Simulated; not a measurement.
# Bilayer HfBrN: surface electronic structure

Wanted: the bands by layer, the work function or ionisation potential, and valence spectra of bilayer HfBrN. Spin–orbit coupling is left out of the bands unless a step names it.

Method: DFT, PBEsol, plane-wave PAW, default files, scalar-relativistic.

Most raw output is cut from this account.

**1. The starting structure**

It takes space group R-3m (No. 166, trigonal). Conventional cell: a = 3.605 Å, b = 3.605 Å, c = 30.197 Å, α = 90.00°, β = 90.00°, γ = 120.00°. Nearest to Hf lie 4 N at 2.12 to 2.14 Å and 3 Br at 2.87 Å. Nearest to Br lie 3 Hf at 2.87 Å. N has 4 Hf at 2.12 to 2.14 Å nearest. Farther neighbours and most contacts between anions are not listed.

**2. The crystal that the slab is cut from**

The crystal itself, as given and without relaxation, is the reference for what the surface changes.

The input, input.yaml:

```yaml
crystal:
  lattice:
    - [1.8022550443, 1.040532435, 10.0658249692]
    - [-1.8022550443, 1.040532435, 10.0658249692]
    - [0.0, -2.0810648699, 10.0658249692]
  atoms:
    - { symbol: Hf, position: [0.79076912, 0.79076912, 0.79076912] }
    - { symbol: Hf, position: [0.20923088, 0.20923088, 0.20923088] }
    - { symbol: Br, position: [0.60799852, 0.60799852, 0.60799852] }
    - { symbol: Br, position: [0.39200148, 0.39200148, 0.39200148] }
    - { symbol: "N", position: [0.86176824, 0.86176824, 0.86176824] }
    - { symbol: "N", position: [0.13823176, 0.13823176, 0.13823176] }
kpoints:
  mp_grid: { grid: [8, 8, 8] }
scf:
  occupations: { method: fermi_dirac, width: 0.02 }
  n_extra_bands: 4
hamiltonian:
  xc: pbesol
  pseudopotentials: { kind: paw }
output:
  forces: true
  stress: true
```

Started as:

```sh
dft run input.yaml --threads 4 --pin off --max-ram 14336MiB --backend cpu --events-out ev --progress --plain --runs-dir out
```

The job ended after 6.2 s (4 threads of Arm Neoverse V1, shared host; peak memory 0.57 GiB).

This step gave:

* free energy: -37436.4013 eV
* Fermi energy: 11.12 eV
* gap by band count: 1.928 eV
* symmetry operations: 12
* pressure: -1.153 GPa

Forces of up to 0.14 eV/Å remain, so this geometry is not at rest at this level.

**3. Relaxation**

System of this step: HfBrN. The cell holds 12 atoms: 4 Br, 4 Hf and 4 N. Its edges and angles: a = 3.605 Å, b = 3.605 Å, c = 31.588 Å, α = 90.0°, β = 90.0°, γ = 120.0°. It derives from HfBrN. How the cell was made: sheets cut from a layered crystal; 2 sheets. Regions: L1, 1 atom (1 Br); L2, 2 atoms (1 N and 1 Hf); L3, 2 atoms (1 Hf and 1 N); mid, 2 atoms (2 Br); rest, 5 atoms (2 Hf, 2 N and 1 Br). Vacuum lies along c.

Levels and vacuum steps follow bond lengths, so the atoms are relaxed first. A dispersion term is on, which sets the spacing of the sheets.

The input, input.yaml:

```yaml
crystal:
  lattice:
    - [3.604510089, 0.0, 0.0]
    - [-1.802255044, 3.121597305, 0.0]
    - [0.0, 0.0, 31.5883901647]
  atoms:
    - { symbol: Br, position: [0.0, 0.0, 0.762570996] }
    - { symbol: Hf, position: [0.666666667, 0.333333333, 0.700017925] }
    - { symbol: "N", position: [0.333333333, 0.666666667, 0.686510767] }
    - { symbol: "N", position: [0.666666667, 0.333333333, 0.632145072] }
    - { symbol: Hf, position: [0.333333333, 0.666666667, 0.618637914] }
    - { symbol: Br, position: [0.0, 0.0, 0.556084842] }
    - { symbol: Br, position: [0.333333333, 0.666666667, 0.443915158] }
    - { symbol: Hf, position: [0.0, 0.0, 0.381362086] }
    - { symbol: "N", position: [0.666666667, 0.333333333, 0.367854928] }
    - { symbol: "N", position: [0.0, 0.0, 0.313489233] }
    - { symbol: Hf, position: [0.666666667, 0.333333333, 0.299982075] }
    - { symbol: Br, position: [0.333333333, 0.666666667, 0.237429004] }
kpoints:
  mp_grid: { grid: [6, 6, 1] }
scf:
  occupations: { method: fermi_dirac, width: 0.02 }
  n_extra_bands: 11
hamiltonian:
  xc: pbesol
  pseudopotentials: { kind: paw }
  dispersion: d3bj
output:
  forces: true
  write_potential: true
  volumetric_format: []
relax:
  f_tol: 0.03
  max_steps: 45
  cell: { fix: [c, alpha, beta] }
```

The job ended after 34 s (4 threads; peak memory 1.1 GiB).

Step by step:

| step | energy less that of the first step (eV) | largest force component (eV/Å) | pressure (GPa) | volume (Å³) |
| --- | --- | --- | --- | --- |
| 1 | 0.0000 | 0.2189 | -1.97 | 355.43 |
| 2 | -0.0836 | 0.2380 | 0.59 | 347.03 |
| 3 | -0.1117 | 0.1276 | 0.29 | 346.82 |
| 4 | -0.1128 | 0.1761 | -0.16 | 348.49 |
| 5 | -0.1147 | 0.0584 | 0.01 | 348.40 |
| 6 | -0.1157 | 0.0058 | 0.00 | 348.25 |
| 7* | -0.1099 | 0.0060 | -0.02 | 348.25 |

Relaxation steps marked * repeat the geometry before them on a plane-wave basis chosen anew for their cell, so energy and pressure can jump there.

The run keeps the 12 symmetry operations that it works with, so distortions that break them were not tested.

| cell as run | before | after | change |
| --- | --- | --- | --- |
| a (Å) | 3.605 | 3.568 | -1.0 % |
| b (Å) | 3.605 | 3.568 | -1.0 % |

The atoms that moved most (Å, along periodic axes as changes of fractional coordinates times the final cell, across vacuum about the mean position):

| atom | dx | dy | dz | length |
| --- | --- | --- | --- | --- |
| Br1 | 0.000 | 0.000 | -0.303 | 0.303 |
| Br12 | 0.000 | 0.000 | 0.303 | 0.303 |
| Hf5 | 0.000 | 0.000 | -0.293 | 0.293 |
| Hf8 | 0.000 | 0.000 | 0.293 | 0.293 |
| N9 | 0.000 | 0.000 | 0.291 | 0.291 |
| N4 | 0.000 | 0.000 | -0.291 | 0.291 |
| N10 | 0.000 | 0.000 | 0.289 | 0.289 |
| N3 | 0.000 | 0.000 | -0.289 | 0.289 |

A gap read on the k-mesh alone can miss the band edges.

This step gave:

```yaml
free_energy: -74875.8256 eV
fermi_energy: 5.441 eV
pressure: -0.02121 GPa
gap_on_the_k_mesh: 1.866 eV
ionisation_potential_upper_face: 6.056 eV
upper_vacuum_level_less_the_lowest_empty_level_kohn_sham_affinity: 4.190 eV
ionisation_potential_lower_face: 6.056 eV
```

The relaxation ends with a largest force component of 0.0060 eV/Å.

**4. Layer-resolved bands, DOS and potential**

The main run: bands along the zone's path, each state's share in the top and middle regions, the DOS and the planar potential.

The input, input.yaml:

```yaml
crystal:
  lattice:
    - [3.5679542674, -3.0e-10, 0.0]
    - [-1.7839771335, 3.0899390353, 0.0]
    - [0.0, 0.0, 31.5883901647]
  atoms:
    - { symbol: Br, position: [0.0, 0.0, 0.7529860474] }
    - { symbol: Hf, position: [0.6666666667, 0.3333333333, 0.6909671524] }
    - { symbol: "N", position: [0.3333333333, 0.6666666667, 0.6773676162] }
    - { symbol: "N", position: [0.6666666667, 0.3333333333, 0.6229456785] }
    - { symbol: Hf, position: [0.3333333333, 0.6666666667, 0.6093540899] }
    - { symbol: Br, position: [0.0, 0.0, 0.5476038194] }
    - { symbol: Br, position: [0.3333333333, 0.6666666667, 0.4523961806] }
    - { symbol: Hf, position: [0.0, 0.0, 0.3906459101] }
    - { symbol: "N", position: [0.6666666667, 0.3333333333, 0.3770543215] }
    - { symbol: "N", position: [0.0, 0.0, 0.3226323838] }
    - { symbol: Hf, position: [0.6666666667, 0.3333333333, 0.3090328476] }
    - { symbol: Br, position: [0.3333333333, 0.6666666667, 0.2470139526] }
kpoints:
  mp_grid: { grid: [12, 12, 1] }
scf:
  occupations: { method: fermi_dirac, width: 0.02 }
  n_extra_bands: 12
hamiltonian:
  xc: pbesol
  pseudopotentials: { kind: paw }
output:
  forces: true
  write_potential: true
  volumetric_format: []
  dos:
    projected: true
    de: 0.05
    e_range: [-30, 12]
    method: { smearing: { sigma: 0.12, scheme: gaussian } }
  eigenstates:
    kpoints:
      - [0.33333333, 0.33333333, 0.0]
      - [0.3125, 0.3125, 0.0]
      - [0.29166667, 0.29166667, 0.0]
      - [0.27083333, 0.27083333, 0.0]
      - [0.25, 0.25, 0.0]
      - [0.22916667, 0.22916667, 0.0]
      # [... 30 more points ...]
      - [0.375, 0.25, 0.0]
      - [0.35416667, 0.29166667, 0.0]
    e_range: [-8.0, 6.0]
    unfold:
      supercell_matrix: [[1, 0, 0], [0, 1, 0], [0, 0, 1]]
      layers:
        axis: 3
        edges: [0.120385, 0.349843, 0.39717, 0.60283, 0.650156, 0.879614]
```

Wall time 38 s (4 threads); peak memory 1.4 GiB; 2.4 min of CPU time.

This step gave:

```
free energy                                    : -74872.7469 eV
Fermi energy                                   : 5.455 eV
gap on the k-mesh                              : 1.865 eV
zero of energy                                 : valence-band maximum
share of occupied states in no projected shell : 0.003 of the occupied states in the window
```

A(k,E), total over k along the path and E. Zero: valence-band maximum.

Ten even steps from '0' (0.1 eV⁻¹) to '9' (9.3 eV⁻¹), each cell a mean:
```
000235444335763133334456631000
002322344443334445666521023100
331023233567877642100133200233
000210000000000000000000132000
233000000000000000000000001332
100000000000000000000000000001
000000000000000000000000000000
000000000000000000000000000000
000000001233223210000000000000
332111333236974333321110012333
011332125689689764445566665210
655578775540002545666666433356
246777655421112364589766665542
764334454222122236522332245457
766423457521111466432357666877
567887752379998413676654555455
666666446777987887568765567876
544444444455555433322333333345
233333332210000123320000000232
000000000000000000013322233100
000000000000000000000011100000
000000000000000000000000000000
```
Columns: k along the path (Å⁻¹) from 0 to 2.78; rows upwards: E (eV) from -6.77 to 4.30.

A(k,E), top over k along the path and E. Zero: valence-band maximum.

Ten even steps from '0' (0.01 eV⁻¹) to '9' (2.66 eV⁻¹), each cell a mean:
```
000135334324652133333455530000
001322333433233434565421013100
321012223456766542000123200123
000210000000000000000000121000
222000000000000000000000001222
100000000000000000000000000001
000000000000000000000000000000
000000000000000000000000000000
000000000222222210000000000000
322111232236974233211000001223
001222124678468654444555654210
544466653440002433455555432345
135666657411111365577655654531
653233353222112225422332235456
765322345421111355322246655877
457876642368886312565544444344
554455445667876776568865567765
443333444454345433211122222234
223333222100000122220000000222
000000000000000000012222222100
000000000000000000000001000000
000000000000000000000000000000
```
Columns: k along the path (Å⁻¹) from 0 to 2.78; rows upwards: E (eV) from -6.77 to 4.30.

A(k,E), middle over k along the path and E. Zero: valence-band maximum.

Values in eV⁻¹, 12 rows by 16 columns, each cell a mean:
```
0.13 0.39 0.77 0.80 0.91 0.81 1.14 0.90 0.65 0.90 1.09 0.93 0.77 0.65 0.28 0.13
0.35 0.23 0.27 0.38 0.57 0.90 1.12 1.05 0.85 0.45 0.14 0.21 0.29 0.23 0.22 0.35
0.26 0.23 0.04 0.03 0.04 0.05 0.06 0.05 0.04 0.03 0.03 0.02 0.03 0.07 0.25 0.26
0.03 0.02 0.02 0.03 0.03 0.05 0.05 0.05 0.04 0.03 0.02 0.02 0.02 0.02 0.03 0.03
0.04 0.04 0.04 0.07 0.29 0.53 0.56 0.57 0.44 0.12 0.06 0.04 0.04 0.04 0.04 0.04
0.19 0.29 0.47 0.73 1.35 2.47 3.54 3.26 1.95 1.26 0.88 0.63 0.52 0.54 0.40 0.19
0.98 1.43 1.92 2.20 1.92 1.53 0.47 0.77 1.85 1.82 2.14 2.22 2.17 1.53 1.11 0.96
1.83 1.49 1.17 1.30 1.55 0.53 0.47 0.44 0.93 1.61 0.92 0.97 1.24 1.72 1.87 1.86
2.33 2.13 1.97 1.69 0.92 0.98 0.97 1.01 0.88 1.17 1.71 1.30 1.09 1.28 1.66 2.31
1.41 1.34 1.26 0.83 0.84 1.06 1.15 1.11 0.96 0.78 1.03 1.48 1.44 1.39 1.37 1.41
0.20 0.36 0.27 0.32 0.31 0.11 0.06 0.07 0.21 0.38 0.40 0.44 0.45 0.50 0.56 0.26
0.03 0.03 0.03 0.02 0.02 0.02 0.02 0.02 0.02 0.02 0.03 0.06 0.10 0.07 0.04 0.03
```
Columns: k along the path (Å⁻¹) from 0 to 2.78; rows upwards: E (eV) from -6.77 to 4.30.

Peaks of A(k,E) at the labelled points: for each region the eleven nearest the zero at most, each over 6 % of that point's highest, and the highest may be left out; weight and spread sum the levels within three half widths or 0.3 eV, so near peaks share levels. Peaks of the spectral function, the first 40 of 93 rows:

| point | weight on | E (eV) | A (1/eV) | weight near the peak | rms spread of levels (eV) |
| --- | --- | --- | --- | --- | --- |
| K | total | -4.73 | 14.3 | 4 | 0.031 |
| K | total | -4.11 | 9.083 | 2 | 0 |
| K | total | -3.77 | 12.62 | 4 | 0.073 |
| K | total | -3.03 | 13.81 | 4 | 0.037 |
| K | total | -2.51 | 12.69 | 4 | 0.05 |
| K | total | -1.61 | 11.44 | 4 | 0.069 |
| K | total | -0.51 | 8.028 | 2 | 0 |
| K | total | 1.87 | 7.981 | 2 | 0 |
| K | total | 3.09 | 8.053 | 2 | 0 |
| K | top | -4.73 | 3.456 | 0.937 | 0.027 |
| K | top | -4.11 | 2.244 | 0.497 | 0 |
| K | top | -3.77 | 2.96 | 0.995 | 0.075 |
| K | top | -2.99 | 4.375 | 1.1 | 0.023 |
| K | top | -2.57 | 3.545 | 0.961 | 0.035 |
| K | top | -1.61 | 3.447 | 1.01 | 0.051 |
| K | top | -0.51 | 2.005 | 0.5 | 0 |
| K | top | 1.87 | 1.984 | 0.497 | 0 |
| K | top | 3.09 | 2.024 | 0.503 | 0 |
| K | middle | -4.73 | 4.442 | 1.299 | 0.036 |
| K | middle | -3.79 | 6.161 | 1.88 | 0.068 |
| K | middle | -3.07 | 5.34 | 1.309 | 0.005 |
| K | middle | -2.49 | 4.129 | 1.1 | 0.036 |
| K | middle | -1.71 | 1.788 | 0.847 | 0.088 |
| K | middle | -1.53 | 2.069 | 0.847 | 0.088 |
| K | middle | -0.51 | 0.47 | 0.109 | 0 |
| K | middle | 1.87 | 1.04 | 0.258 | 0 |
| K | middle | 3.09 | 1.408 | 0.348 | 0 |
| Γ | total | -4.53 | 5.431 | 2 | 0.145 |
| Γ | total | -4.23 | 20.15 | 6 | 0.08 |
| Γ | total | -3.59 | 18.77 | 5 | 0.027 |
| Γ | total | -2.73 | 4.365 | 1 | 0 |
| Γ | total | -2.15 | 4.233 | 1 | 0 |
| Γ | total | -0.65 | 20.81 | 8 | 0.082 |
| Γ | total | -0.33 | 5.831 | 3 | 0.134 |
| Γ | total | -0.01 | 4.699 | 1 | 0 |
| Γ | total | 3.09 | 16.55 | 6 | 0.126 |
| Γ | total | 3.35 | 9.38 | 6 | 0.126 |
| Γ | total | 4.29 | 19.53 | 6 | 0.053 |
| Γ | top | -4.23 | 5.21 | 1.643 | 0.088 |
| Γ | top | -4.03 | 2.245 | 1.643 | 0.088 |

The DOS has structure finer than the step of the table below, so its rows give means over 1 eV, whole bins alone (the curve runs from -17.1 to 4.11 eV). Peaks (eV: height): total -11.1: 196; Hf 4f -11.1: 196; Br 4p -4.1: 6.82, -3.2: 5.48, -2.0: 8.53; N 2p -5.1: 2.44, -4.1: 6.16, -3.3: 4.76, -0.8: 5.66; Hf 5d -12.8: 2.47, -4.1: 3.93, 3.2: 7.67, 3.8: 5.55.

* holds the states left over by the projection beside any projected weight of its own. The DOS by E, zero at the valence-band maximum; means over each step; 7 of 9 lines; values in states/eV/cell:

| E (eV) | total | Hf 4f | Br 4p | N 2p | Hf 5d | N 2s | Hf 6s |
| --- | --- | --- | --- | --- | --- | --- | --- |
| -16 | 0.00189 | 0 | 0 | 0 | 0 | 2.0e-4 | 5.9e-4 |
| -15 | 2.94 | 0.00441 | 0.0265 | 0.0120 | 0.0906 | 0.148 | 0.472 |
| -14 | 6.13 | 0.0440 | 0.0283 | 0.0237 | 0.470 | 0.576 | 0.274 |
| -13 | 6.92 | 0.456 | 0.0116 | 0.0261 | 1.32 | 4.39 | 0.302 |
| -12 | 0.00696 | 5.9e-4 | 1.3e-5 | 7.6e-6 | 0.00147 | 0.00462 | 1.6e-5 |
| -11 | 56.0 | 55.3 | 0.0159 | 0.121 | 0.138 | 0.294 | 0.0405 |
| -10 | 0.00172 | 0.00155 | 0 | 0 | 5.3e-5 | 9.7e-5 | 8.5e-6 |
| -9 | 0 | 0 | 0 | 0 | 0 | 0 | 0 |
| -8 | 0 | 0 | 0 | 0 | 0 | 0 | 0 |
| -7 | 0 | 0 | 0 | 0 | 0 | 0 | 0 |
| -6 | 0.697 | 0.00216 | 0.143 | 0.267 | 0.194 | 8.0e-4 | 0.0785 |
| -5 | 4.37 | 0.0126 | 1.13 | 1.65 | 1.09 | 0.0282 | 0.330 |
| -4 | 12.6 | 0.0226 | 4.68 | 4.27 | 2.85 | 0.108 | 0.298 |
| -3 | 9.00 | 0.0209 | 4.05 | 2.63 | 1.87 | 0.0628 | 0.162 |
| -2 | 11.3 | 0.0320 | 6.62 | 3.01 | 1.35 | 0.0386 | 0.0948 |
| -1 | 8.99 | 0.0275 | 4.00 | 3.85 | 0.918 | 0.0113 | 0.0425 |
| 0 | 1.03 | 0.00317 | 0.362 | 0.569 | 0.0729 | 4.5e-4 | 0.00703 |
| 1 | 0 | 0 | 0 | 0 | 0 | 0 | 0 |
| 2 | 0.780 | 5.5e-4 | 0.0366 | 0.101 | 0.611 | 0.00130 | 0.0130 |
| 3 | 4.23 | 0.00236 | 0.140 | 0.384 | 3.37 | 0.0370 | 0.121 |

Sums over each group's atoms; a table of it gives point samples, which can step over narrow peaks. DOS of the group against E, zero at the valence-band maximum; 7 of 21 lines; values in states/eV:

| E (eV) | other layers: Hf 4f | layer 3: Hf 4f | layer 2: Hf 4f | middle: Br 4p | other layers: N 2p | layer 1: Br 4p | other layers: Br 4p |
| --- | --- | --- | --- | --- | --- | --- | --- |
| -16 | 0 | 0 | 0 | 0 | 0 | 0 | 0 |
| -15 | 0.00209 | 0.00107 | 0.00103 | 0.0132 | 0.00522 | 0.00362 | 0.00362 |
| -14 | 0.00719 | 0.00308 | 0.00411 | 0.00332 | 0.00406 | 0.00235 | 0.00235 |
| -13 | 0.345 | 0.172 | 0.173 | 0.00820 | 0.0169 | 0.00385 | 0.00385 |
| -12 | 0 | 0 | 0 | 0 | 0 | 0 | 0 |
| -11 | 81.6 | 40.8 | 40.8 | 0.0207 | 0.171 | 0.00981 | 0.00981 |
| -10 | 0 | 0 | 0 | 0 | 0 | 0 | 0 |
| -9 | 0 | 0 | 0 | 0 | 0 | 0 | 0 |
| -8 | 0 | 0 | 0 | 0 | 0 | 0 | 0 |
| -7 | 0 | 0 | 0 | 0 | 0 | 0 | 0 |
| -6 | 2.2e-4 | 1.1e-4 | 1.1e-4 | 0.0179 | 0.0277 | 0.00679 | 0.00679 |
| -5 | 0.00899 | 0.00451 | 0.00447 | 0.842 | 1.04 | 0.255 | 0.255 |
| -4 | 0.0135 | 0.00675 | 0.00674 | 2.93 | 2.82 | 1.63 | 1.63 |
| -3 | 0.00830 | 0.00456 | 0.00375 | 1.79 | 0.947 | 0.995 | 0.995 |
| -2 | 0.0192 | 0.00814 | 0.0110 | 3.48 | 1.73 | 2.22 | 2.22 |
| -1 | 0.0132 | 0.00654 | 0.00661 | 1.99 | 1.82 | 1.04 | 1.04 |
| 0 | 0.00116 | 6.0e-4 | 5.6e-4 | 0.151 | 0.215 | 0.0637 | 0.0637 |
| 1 | 0 | 0 | 0 | 0 | 0 | 0 | 0 |
| 2 | 3.3e-4 | 1.7e-4 | 1.7e-4 | 0.0338 | 0.0643 | 0.0170 | 0.0170 |
| 3 | 9.6e-4 | 4.8e-4 | 4.8e-4 | 0.0353 | 0.159 | 0.0182 | 0.0182 |

This run's widths, added to any smearing of the DOS itself: Gaussian 0.35 eV, Lorentzian 0.1 eV plus 0.05 an eV of depth. Table of intensity by binding energy, zero at the valence-band maximum; values in % of the maximum within 13 eV:

| binding energy (eV) | 21.2 eV | 40.8 eV | 100 eV | 1486.7 eV | 5950 eV |
| --- | --- | --- | --- | --- | --- |
| -1 | 1.20 | 1.33 | 0.206 | 0.126 | 0.260 |
| 0 | 8.69 | 9.75 | 0.982 | 0.316 | 1.04 |
| 1 | 65.4 | 70.0 | 6.12 | 1.81 | 7.48 |
| 2 | 96.7 | 96.7 | 8.01 | 2.95 | 12.4 |
| 3 | 64.5 | 66.4 | 5.49 | 2.13 | 9.22 |
| 4 | 86.9 | 94.2 | 7.83 | 2.74 | 12.1 |
| 5 | 27.1 | 30.6 | 2.90 | 1.18 | 4.69 |
| 6 | 5.76 | 6.74 | 1.07 | 0.691 | 1.45 |
| 7 | 1.35 | 1.86 | 0.964 | 0.851 | 1.09 |
| 8 | 0.708 | 1.40 | 1.54 | 1.45 | 1.64 |
| 9 | 0.450 | 1.75 | 3.26 | 3.17 | 3.38 |
| 10 | - | 4.57 | 12.2 | 12.0 | 12.3 |
| 11 | - | 31.3 | 99.1 | 99.1 | 99.1 |
| 12 | - | 8.13 | 14.7 | 14.0 | 15.1 |
| 13 | - | 20.2 | 8.73 | 5.15 | 10.3 |
| 14 | - | 15.2 | 7.82 | 3.38 | 16.8 |
| 15 | - | 7.74 | 4.41 | 1.95 | 11.0 |
| 16 | - | 1.86 | 1.26 | 0.758 | 2.51 |
| 17 | - | 0.852 | 0.655 | 0.455 | 1.10 |

Maxima picked by a test of local sharpness, so broad peaks and shoulders can be missing; peaks within 0.45 eV of a curve's cut are left out. Valence peaks, by row:

| photon energy (eV) | binding energy (eV) | height (% of the maximum within 13 eV) | main shell | its share (%) |
| --- | --- | --- | --- | --- |
| 21.2 | 3.967 | 87.21 | Br 4p | 51.54 |
| 21.2 | 1.867 | 100 | Br 4p | 72.29 |
| 40.8 | 14.22 | 16.15 | Br 4s | 60.4 |
| 40.8 | 13.02 | 20.22 | N 2s | 46.89 |
| 40.8 | 11.02 | 31.6 | Hf 4f | 87.87 |
| 40.8 | 3.967 | 94.51 | Br 4p | 39.92 |
| 40.8 | 1.867 | 100 | Br 4p | 61.68 |
| 100 | 14.27 | 8.491 | Br 4s | 74.47 |
| 100 | 11.02 | 100 | Hf 4f | 99.25 |
| 100 | 3.967 | 7.854 | N 2p | 44.13 |
| 100 | 1.867 | 8.28 | Br 4p | 58.73 |
| 1487 | 11.02 | 100 | Hf 4f | 99.82 |
| 5950 | 14.32 | 20.58 | Br 4s | 86.99 |
| 5950 | 11.02 | 100 | Hf 4f | 98.97 |
| 5950 | 3.967 | 12.13 | Br 4p | 51.65 |
| 5950 | 1.917 | 12.58 | Br 4p | 75.25 |

The planar mean, electrostatic potential oscillates, so the rows of the table below give means over windows of 2.34 Å about each position, cut where the curve ends. Its maxima inside the range that stand out by 2 % of the span (Å: eV): 8.6: -1.15, 11.1: 0.797, 13.5: -1.21, 15.8: 5.27, 18.1: -1.21, 20.5: 0.797, 23.0: -1.15. Its minima: 7.9: -9.83, 10.1: -14.7, 12.0: -14.6, 14.3: -9.89, 17.3: -9.89, 19.6: -14.6, 21.5: -14.7, 23.7: -9.83.

From the valence-band maximum. Table of planar mean, electrostatic potential by z; means over each step:

| z (Å) | planar mean, electrostatic potential (eV) |
| --- | --- |
| 1.17 | 6.06 |
| 3.51 | 6.06 |
| 5.85 | 5.52 |
| 8.19 | -5.13 |
| 10.53 | -7.23 |
| 12.87 | -7.86 |
| 15.21 | -0.298 |
| 17.55 | -4.64 |
| 19.89 | -7.16 |
| 22.23 | -7.83 |
| 24.57 | -0.723 |
| 26.91 | 6.04 |
| 29.25 | 6.06 |

Shapes are the site's partial DOS without matrix elements, which overweights lines from ligand s bands. Table of intensity by emission energy less the core level's binding energy, zero at the valence-band maximum; read off at these points; 7 of 10 lines; values in % of the unpolarised maximum:

| emission energy less the core level's binding energy (eV) | Br K-beta valence | Br K-beta valence, E along x | Br K-beta valence, E along y | Br K-beta valence, E along z | Br L3-N1 | Hf L-beta5 | N K |
| --- | --- | --- | --- | --- | --- | --- | --- |
| -17.0 | 1.47 | 1.46 | 1.46 | 1.49 | 13.8 | 13.3 | 0.128 |
| -16.0 | 1.77 | 1.76 | 1.76 | 1.80 | 32.5 | 17.9 | 0.191 |
| -15.0 | 2.16 | 2.14 | 2.14 | 2.21 | 80.1 | 23.6 | 0.437 |
| -14.0 | 2.54 | 2.50 | 2.50 | 2.62 | 91.6 | 29.0 | 0.700 |
| -13.0 | 2.93 | 2.88 | 2.88 | 3.03 | 41.3 | 31.6 | 0.760 |
| -12.0 | 3.48 | 3.42 | 3.42 | 3.59 | 17.0 | 30.5 | 0.822 |
| -11.0 | 4.31 | 4.23 | 4.23 | 4.45 | 8.87 | 28.2 | 2.26 |
| -10.0 | 5.52 | 5.42 | 5.42 | 5.71 | 5.33 | 27.3 | 0.842 |
| -9.0 | 7.45 | 7.31 | 7.31 | 7.73 | 3.55 | 29.4 | 0.718 |
| -8.0 | 10.8 | 10.5 | 10.5 | 11.3 | 2.64 | 35.3 | 1.05 |
| -7.0 | 17.0 | 16.6 | 16.6 | 18.0 | 2.23 | 46.5 | 2.14 |
| -6.0 | 29.6 | 28.6 | 28.6 | 31.7 | 2.58 | 63.6 | 11.6 |
| -5.0 | 51.9 | 49.9 | 49.9 | 55.9 | 3.91 | 83.5 | 44.6 |
| -4.0 | 77.9 | 76.1 | 76.1 | 81.6 | 4.62 | 97.7 | 97.4 |
| -3.0 | 94.6 | 93.4 | 93.4 | 97.1 | 3.95 | 98.6 | 69.7 |
| -2.5 | 99.1 | 98.6 | 98.6 | 100 | 3.24 | 94.0 | 62.3 |
| -2.2 | 100.0 | 100 | 100 | 99.3 | 2.82 | 90.1 | 70.4 |
| -2.0 | 99.4 | 101 | 101 | 97.0 | 2.55 | 87.2 | 76.5 |
| -1.0 | 79.3 | 84.0 | 84.0 | 69.9 | 1.45 | 69.4 | 91.2 |
| 0.0 | 46.5 | 49.7 | 49.7 | 40.1 | 0.896 | 50.8 | 23.0 |
| 1.0 | 24.8 | 26.1 | 26.1 | 22.0 | 0.612 | 35.7 | 1.93 |

[end of part 1 of 2]

[Logs are printed without paths, hosts, clocks, repeated set-up lines and the standing remarks that a program may print on its own settings, such as how far it seeks lower states.]

[Hosts, paths, dates, database ids (printed as entryN), source tags and the programs' standing remarks are cut or masked in the printed files.]

[Maps of the electrostatic potential energy from the program leave out the sawtooth potential of an applied field or a dipole correction, so their vacuum need not be flat; work functions include it.]
